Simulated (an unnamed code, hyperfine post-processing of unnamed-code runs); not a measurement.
# CaClF: muon and muonium states

Aim: the sites at which an implanted muon comes to rest in CaClF, and what a muon-spin experiment would see there. The muon is a hydrogen atom in the runs.

Program: the unnamed code. Level of theory: DFT, PBE, plane-wave PAW, PAW set soft_2, spin-polarised where the cell is neutral, scalar-relativistic. Results are calculated unless marked as measured.

Most raw output is cut from this account.

**1. Starting point**

The cell holds 25 atoms: 8 Ca, 8 Cl, 8 F and 1 H. Its edges and angles: a = 7.788 Å, b = 7.788 Å, c = 8.764 Å, α = 116.4°, β = 116.4°, γ = 90.0°. It derives from CaClF (Rorisite). Nearest the centre at fractional (-0.002, -0.005, 0.503): H25 at 0.00 Å, Cl11 at 2.12 Å, Cl14 at 2.16 Å, Cl9 at 2.21 Å, Cl13 at 2.21 Å, Ca6 at 2.81 Å, Ca3 at 2.82 Å, Ca5 at 2.85 Å. The cell carries charge +1.

**2. Start at (-0.002, -0.005, 0.503), cell charge +1**

The muon is put into a void, 2.12 Å from the nearest atom. The cell has one electron fewer, as for a bare positive muon.

File input.yaml:

```yaml
crystal:
  lattice:
    - [0.0, -7.788, 0.0]
    - [-7.788, 0.0, 0.0]
    - [3.894, 3.894, -6.818]
  atoms:
    - { symbol: Ca, position: [0.8481, 0.0981, 0.1962] }
    - { symbol: Ca, position: [0.3481, 0.0981, 0.1962] }
    - { symbol: Ca, position: [0.8481, 0.5981, 0.1962] }
    - { symbol: Ca, position: [0.3481, 0.5981, 0.1962] }
    - { symbol: Ca, position: [0.4019, 0.1519, 0.8038] }
    - { symbol: Ca, position: [0.9019, 0.1519, 0.8038] }
    - { symbol: Ca, position: [0.4019, 0.6519, 0.8038] }
    - { symbol: Ca, position: [0.9019, 0.6519, 0.8038] }
[... 13 atom lines left out ...]
    - { symbol: F, position: [0.0, 0.5, 0.0] }
    - { symbol: F, position: [0.5, 0.0, 0.0] }
    - { symbol: F, position: [0.0, 0.0, 0.0] }
    - { symbol: H, position: [-0.00239, -0.00495, 0.50293] }
total_charge: 1
kpoints:
  mp_grid: { grid: [2, 2, 2] }
scf:
  lower_state_search: "off"
  occupations: { method: fermi_dirac, width: 0.02 }
hamiltonian:
  xc: pbe
output:
  efg:
    contact_densities: true
    quadrupole_moments_barn: { Ca: -0.0408, Cl: -0.08112 }
  forces: true
# [... lines on directions and stored grids left out ...]
relax:
  f_tol: 0.03
  max_steps: 35
```

On the command line:

```bash
> dft run input.yaml --threads 4 --pin off --max-ram 8192MiB --backend cpu --events-out ev --progress --plain --runs-dir out
```

Elapsed: 21 s, on 4 threads of AMD EPYC 9R45 (Zen 5), shared host; peak memory 1.5 GiB.

Step by step:

```csv
step,energy less that of the first step (eV),largest force component (eV/Å)
1,0.0000,1.0077
2,-0.5031,0.3204
3,-0.5545,0.4080
4,-0.6956,0.8219
5,-0.9500,1.0302
6,-1.1170,0.9361
7,-1.3596,0.4903
8,-1.4796,0.2639
9,-1.5417,0.0702
10,-1.5480,0.0098
```

The atoms that moved most (Å):

| atom | dx | dy | dz | length |
| --- | --- | --- | --- | --- |
| H25 | 0.880 | 0.899 | 0.018 | 1.259 |
| Cl14 | 0.067 | -0.144 | -0.037 | 0.163 |
| Cl11 | -0.144 | 0.066 | 0.035 | 0.162 |
| Ca3 | 0.012 | -0.085 | 0.118 | 0.146 |
| Ca6 | -0.084 | 0.011 | -0.118 | 0.145 |
| F19 | -0.066 | -0.067 | 0.000 | 0.094 |
| Ca7 | 0.014 | -0.088 | -0.013 | 0.090 |
| Ca2 | -0.087 | 0.012 | 0.013 | 0.088 |

Final coordinates:

```
Ca Cl F H
1.0
     0.00000   -7.78800    0.00000
    -7.78800    0.00000    0.00000
     3.89400    3.89400   -6.81800
Ca Cl F H
8 8 8 1
Direct
  0.85592 0.10483 0.19617
  0.34559 0.10830 0.19437
  0.85041 0.58791 0.17895
  0.35080 0.59963 0.19599
  0.40872 0.15969 0.80391
  0.90916 0.17130 0.82108
  0.41418 0.65102 0.80570
  0.90379 0.65483 0.80410
  0.07428 0.32477 0.64336
  0.57860 0.32023 0.63932
  0.06059 0.83751 0.63813
  0.57801 0.82844 0.64322
  0.18180 0.93103 0.35688
  0.69964 0.92259 0.36227
  0.18121 0.43933 0.36110
  0.68541 0.43483 0.35712
  0.25390 0.25497 0.00040
  0.75291 0.25283 0.00007
  0.25855 0.75845 0.00000
  0.75485 0.75366 0.99998
  0.50570 0.50469 0.00007
  0.00676 0.50670 0.00008
  0.50117 0.00103 0.00012
  0.00487 0.00579 0.00025
  0.88080 0.88067 0.50029
```

Nearest to the muon at the end: Cl 1.55 Å, Cl 1.55 Å, Ca 2.62 Å, Ca 2.62 Å, Cl 3.21 Å, Cl 3.21 Å. The second moment of the nuclear dipoles gives a zero-field width Δ of 0.165 μs⁻¹.

**3. Start at (-0.002, -0.005, 0.503), neutral cell**

The muon is put into a void, 2.12 Å from the nearest atom. The cell keeps the electron, as for muonium.

input.yaml: that of step 2 with these lines changed.

```diff
@@ -30,4 +30,5 @@
     - { symbol: F, position: [0.0, 0.0, 0.0] }
-    - { symbol: H, position: [-0.00239, -0.00495, 0.50293] }
-total_charge: 1
+    - { symbol: H, position: [-0.00239, -0.00495, 0.50293], spin: 0.8 }
+magnetization:
+  spin_polarized: true
 kpoints:
```

Wall time 36 s (4 threads); peak memory 1.7 GiB.

Step by step:

```csv
step,energy less that of the first step (eV),largest force component (eV/Å)
1,0.0000,0.6859
2,-0.0902,0.3735
3,-0.1590,0.0915
4,-0.1689,0.0805
5,-0.1740,0.1062
6,-0.2012,0.1845
7,-0.2221,0.1623
8,-0.2586,0.0670
9,-0.2604,0.0104
```

The atoms that moved most (Å):

```csv
atom,dx,dy,dz,length
H25,-0.048,-0.029,-0.711,0.713
Cl11,0.216,0.001,0.054,0.223
Cl9,-0.212,0.001,0.054,0.219
Cl16,0.002,0.053,0.071,0.088
Cl15,0.002,-0.051,0.071,0.087
F17,0.002,0.001,0.078,0.078
Ca3,0.014,0.001,0.032,0.035
Ca4,0.011,0.001,0.032,0.034
```

The relaxed structure:

```xyz
25
Lattice="0.0000 -7.7880 0.0000 -7.7880 0.0000 0.0000 3.8940 3.8940 -6.8180" Properties=species:S:1:pos:R:3 pbc="T T T"
Ca   -0.0098   -5.8398   -1.3057
Ca   -0.0070   -1.9458   -1.3055
Ca   -3.8802   -5.8398   -1.3057
Ca   -3.8830   -1.9458   -1.3055
Ca    1.9490   -0.0019   -5.4544
Ca    1.9490   -3.8896   -5.4544
Ca   -1.9450   -0.0122   -5.4757
Ca   -1.9450   -3.8794   -5.4756
Cl   -0.2122    1.9481   -4.3311
Cl    0.0041   -1.9458   -4.3624
Cl   -3.6779    1.9482   -4.3311
Cl   -3.8942   -1.9458   -4.3624
Cl   -5.8390    0.0184   -2.4224
Cl   -5.8390   -3.9101   -2.4224
Cl   -1.9450   -0.0506   -2.3619
Cl   -1.9450   -3.8410   -2.3619
F    -1.9450   -1.9458    0.0778
F    -1.9450   -5.8398    0.0202
F    -5.8390   -1.9458   -0.0297
F    -5.8390   -5.8398    0.0045
F    -3.8910   -3.8924    0.0332
F    -3.8910    0.0008    0.0332
F     0.0011   -3.8924    0.0332
F     0.0011    0.0008    0.0332
H     1.9490    1.9483   -4.1403
```

Nearest to the muon at the end: Cl 2.17 Å, Cl 2.17 Å, Ca 2.35 Å, Ca 2.35 Å, Cl 2.58 Å, Cl 2.58 Å. The cell keeps 1.00 μB; muon coupling A_iso 3683 MHz.

**4. Start at (-0.050, 0.195, 0.428), cell charge +1**

The muon is put 1.48 Å from its nearest atom, a rough guess at a bonding site. The cell has one electron fewer, as for a bare positive muon.

input.yaml: that of step 3 with these lines changed.

```diff
@@ -30,5 +30,4 @@
     - { symbol: F, position: [0.0, 0.0, 0.0] }
-    - { symbol: H, position: [-0.00239, -0.00495, 0.50293], spin: 0.8 }
-magnetization:
-  spin_polarized: true
+    - { symbol: H, position: [-0.05004, 0.19491, 0.428] }
+total_charge: 1
 kpoints:
@@ -45,3 +44,2 @@
   forces: true
-# [... lines on directions and stored grids left out ...]
 relax:
```

The job ended after 13 s (4 threads; peak memory 1.5 GiB; 48 s of CPU time).

Relaxation path:

```
step  energy less that of the first step (eV)  largest force component (eV/Å)
   1                                   0.0000                          7.7207
   2                                  -1.5169                          3.5629
   3                                  -2.0602                          0.7190
   4                                  -2.2518                          0.4464
   5                                  -2.3807                          0.4407
   6                                  -2.5126                          0.4101
   7                                  -2.6297                          0.2606
   8                                  -2.6870                          0.0578
   9                                  -2.6908                          0.0113
```

The atoms that moved most (Å):

```csv
atom,dx,dy,dz,length
H25,0.787,0.825,-0.474,1.234
Cl14,-0.141,-0.143,-0.020,0.202
Ca1,-0.081,-0.083,0.138,0.181
Ca7,-0.084,-0.085,0.008,0.120
Cl9,0.070,0.068,0.054,0.111
Cl12,-0.064,-0.066,0.047,0.103
Ca6,0.016,0.015,-0.096,0.099
F19,-0.003,-0.063,0.019,0.066
```

Final coordinates:

```cif
data_structure
_symmetry_space_group_name_H-M 'P 1'
_symmetry_Int_Tables_number 1
_cell_length_a 7.7880
_cell_length_b 7.7880
_cell_length_c 8.7642
_cell_angle_alpha 116.379
_cell_angle_beta 116.379
_cell_angle_gamma 90.000
_cell_volume 413.53
loop_
_atom_site_label
_atom_site_type_symbol
_atom_site_fract_x
_atom_site_fract_y
_atom_site_fract_z
_atom_site_occupancy
Ca1 Ca 0.84861 0.09840 0.17590 1
Ca2 Ca 0.34906 0.10375 0.19306 1
Ca3 Ca 0.85395 0.59886 0.19306 1
Ca4 Ca 0.34362 0.59342 0.19160 1
Ca5 Ca 0.40685 0.15169 0.80118 1
Ca6 Ca 0.90708 0.15689 0.81795 1
Ca7 Ca 0.41224 0.66204 0.80262 1
Ca8 Ca 0.90189 0.65664 0.80118 1
Cl9 Cl 0.05890 0.30869 0.63524 1
Cl10 Cl 0.57591 0.32223 0.64012 1
Cl11 Cl 0.07244 0.82571 0.64012 1
Cl12 Cl 0.57663 0.82643 0.63638 1
Cl13 Cl 0.17976 0.93339 0.35409 1
Cl14 Cl 0.69822 0.94801 0.35977 1
Cl15 Cl 0.17908 0.42888 0.35754 1
Cl16 Cl 0.68359 0.42956 0.35409 1
F17 F 0.25194 0.25268 0.99701 1
F18 F 0.75088 0.25465 0.99697 1
F19 F 0.25677 0.74908 0.99727 1
F20 F 0.75288 0.75366 0.99707 1
F21 F 0.49928 0.50657 0.99726 1
F22 F 0.00288 0.50174 0.99702 1
F23 F 0.50386 0.00268 0.99707 1
F24 F 0.00485 0.00067 0.99696 1
H25 H 0.87881 0.12860 0.49748 1
```

Nearest to the muon at the end: Cl 1.54 Å, Cl 1.55 Å, Ca 2.62 Å, Ca 2.62 Å, Cl 3.21 Å, Cl 3.21 Å. The second moment of the nuclear dipoles gives a zero-field width Δ of 0.165 μs⁻¹.

**5. Start at (-0.121, 0.129, 0.497), neutral cell**

The electron is added to the relaxed positive state, to see whether it binds there.

File input.yaml:

```yaml
crystal:
  lattice:
    - [0.0, -7.788, 0.0]
    - [-7.788, 0.0, 0.0]
    - [3.894, 3.894, -6.818]
  atoms:
    - { symbol: Ca, position: [0.848607306, 0.098398221, 0.1758991695] }
    - { symbol: Ca, position: [0.349063997, 0.1037453821, 0.1930558542] }
    - { symbol: Ca, position: [0.8539507758, 0.5988598061, 0.1930624544] }
    - { symbol: Ca, position: [0.3436231687, 0.5934237982, 0.1916002234] }
    - { symbol: Ca, position: [0.4068475784, 0.1516850368, 0.8011795256] }
    - { symbol: Ca, position: [0.9070843503, 0.1568874162, 0.8179493107] }
    - { symbol: Ca, position: [0.4122375683, 0.6620373287, 0.8026154663] }
    - { symbol: Ca, position: [0.9018855737, 0.6566449482, 0.8011778201] }
[... 13 atom lines left out ...]
    - { symbol: F, position: [0.0028797963, 0.5017421315, -0.0029846331] }
    - { symbol: F, position: [0.5038568258, 0.0026756499, -0.0029301794] }
    - { symbol: F, position: [0.004852444, 0.0006729397, -0.0030398658] }
    - { symbol: H, position: [-0.1211926733, 0.1285961502, 0.4974819057], spin: 0.8 }
magnetization:
  spin_polarized: true
kpoints:
  mp_grid: { grid: [2, 2, 2] }
scf:
  lower_state_search: "off"
  occupations: { method: fermi_dirac, width: 0.02 }
hamiltonian:
  xc: pbe
output:
  efg:
    contact_densities: true
    quadrupole_moments_barn: { Ca: -0.0408, Cl: -0.08112 }
  forces: true
# [... lines on directions and stored grids left out ...]
relax:
  f_tol: 0.03
  max_steps: 35
```

It took 43 s on 4 threads; peak memory 1.6 GiB.

Relaxation path:

| step | energy less that of the first step (eV) | largest force component (eV/Å) |
| --- | --- | --- |
| 1 | 0.0000 | 1.1122 |
| 2 | -0.4988 | 1.3754 |
| 3 | -1.1849 | 0.7624 |
| 4 | -1.3983 | 0.2320 |
| 5 | -1.4445 | 0.0734 |
| 6 | -1.4491 | 0.0337 |
| 7 | -1.4552 | 0.0632 |
| 8 | -1.4683 | 0.1330 |
| 9 | -1.5151 | 0.1342 |
| 10 | -1.5531 | 0.1029 |
| 11 | -1.5530 | 0.1357 |
| 12 | -1.5531 | 0.1029 |
| 13 | -1.5530 | 0.1347 |
| 14 | -1.5583 | 0.0109 |

Relaxation steps 11, 13 were tried and not accepted.

The run keeps the 2 symmetry operations that it works with, so distortions that break them were not tested.

The atoms that moved most (Å):

| atom | dx | dy | dz | length |
| --- | --- | --- | --- | --- |
| H25 | -0.197 | -0.197 | 0.533 | 0.602 |
| Cl14 | 0.333 | 0.333 | -0.030 | 0.472 |
| Cl9 | -0.147 | -0.147 | -0.237 | 0.315 |
| Cl12 | 0.102 | 0.102 | -0.105 | 0.179 |
| Ca6 | -0.061 | -0.061 | 0.119 | 0.147 |
| Ca7 | 0.053 | 0.053 | -0.054 | 0.092 |
| Ca1 | -0.033 | -0.033 | 0.060 | 0.076 |
| F21 | 0.046 | -0.044 | -0.037 | 0.074 |

The relaxed structure:

```
Ca Cl F H
1.0
     0.00000   -7.78800    0.00000
    -7.78800    0.00000    0.00000
     3.89400    3.89400   -6.81800
Ca Cl F H
8 8 8 1
Direct
  0.84846 0.09826 0.16712
  0.35596 0.10196 0.20023
  0.85216 0.60576 0.20023
  0.34412 0.59391 0.19165
  0.40459 0.15520 0.80251
  0.90615 0.15595 0.80047
  0.40945 0.65925 0.81053
  0.90541 0.65438 0.80251
  0.09515 0.34495 0.67003
  0.57661 0.32713 0.64081
  0.07733 0.82641 0.64081
  0.57116 0.82096 0.65172
  0.18136 0.93692 0.35820
  0.65768 0.90748 0.36421
  0.17823 0.42802 0.35418
  0.68712 0.43116 0.35820
  0.25453 0.25099 0.00081
  0.75042 0.25537 0.98956
  0.25360 0.75746 0.00275
  0.75596 0.75489 0.00455
  0.50766 0.50339 0.00275
  0.00119 0.50432 0.00081
  0.50509 0.00575 0.00455
  0.00557 0.00022 0.98956
  0.86499 0.11479 0.41924
```

Nearest to the muon at the end: Cl 2.02 Å, Cl 2.06 Å, Ca 2.10 Å, Cl 2.96 Å, Cl 2.96 Å, Ca 3.08 Å. The cell keeps 1.00 μB; muon coupling A_iso 3499 MHz.

**6. The sites together**

```
start  cell charge  energy above the lowest of this charge (eV)  nearest atoms (Å)  A_iso (MHz)  Δ (μs⁻¹)
    1           +1                                         0.00   Cl 1.55, Cl 1.55            -     0.165
    1            0                                         0.00   Cl 2.17, Cl 2.17         3683         -
    2           +1                                         0.00   Cl 1.54, Cl 1.55            -     0.165
    2            0                                         0.24   Cl 2.02, Cl 2.06         3499         -
```

**7. Summary of results**

```json
{"lowest site found, positive muon": "Cl 1.54, Cl 1.55 Å; Δ 0.165 μs⁻¹", "lowest site found, muonium": "Cl 2.17, Cl 2.17 Å; A_iso 3683 MHz"}
```

What this shows: The positive muon sits between Cl and Cl, at 1.54 and 1.55 Å. The lowest neutral state keeps 83 % of free muonium's measured coupling (4463 MHz, which PBE overshoots by a few per cent), a compact atom in a cage. In zero field the polarisation of the positive muon would relax on a scale of 1/Δ = 6.1 μs. Free of nuclear spins, muonium would precess near 14 MHz per mT in a weak transverse field; couplings to neighbouring nuclei split and damp that line. Two starts end with the same nearest neighbours, probably on sites alike in the crystal; the cell's shape and the force tolerance can still part their energies a little. Only a few starting points were tried, so a lower site may exist. The muon is held at rest: its zero-point motion, several tenths of an eV, can reorder sites and changes contact couplings. A charged cell sits in a uniform background, and the muon's images lie only 7.8 Å apart, which can shift site energies by tenths of an eV. Semilocal functionals tend to spread the electron of a neutral centre too far.

[Logs are printed without paths, hosts, clocks, repeated set-up lines and the standing remarks that a program may print on its own settings, such as how far it seeks lower states.]

[Hosts, paths, dates, database ids (printed as entryN), source tags and the programs' standing remarks are cut or masked in the printed files.]
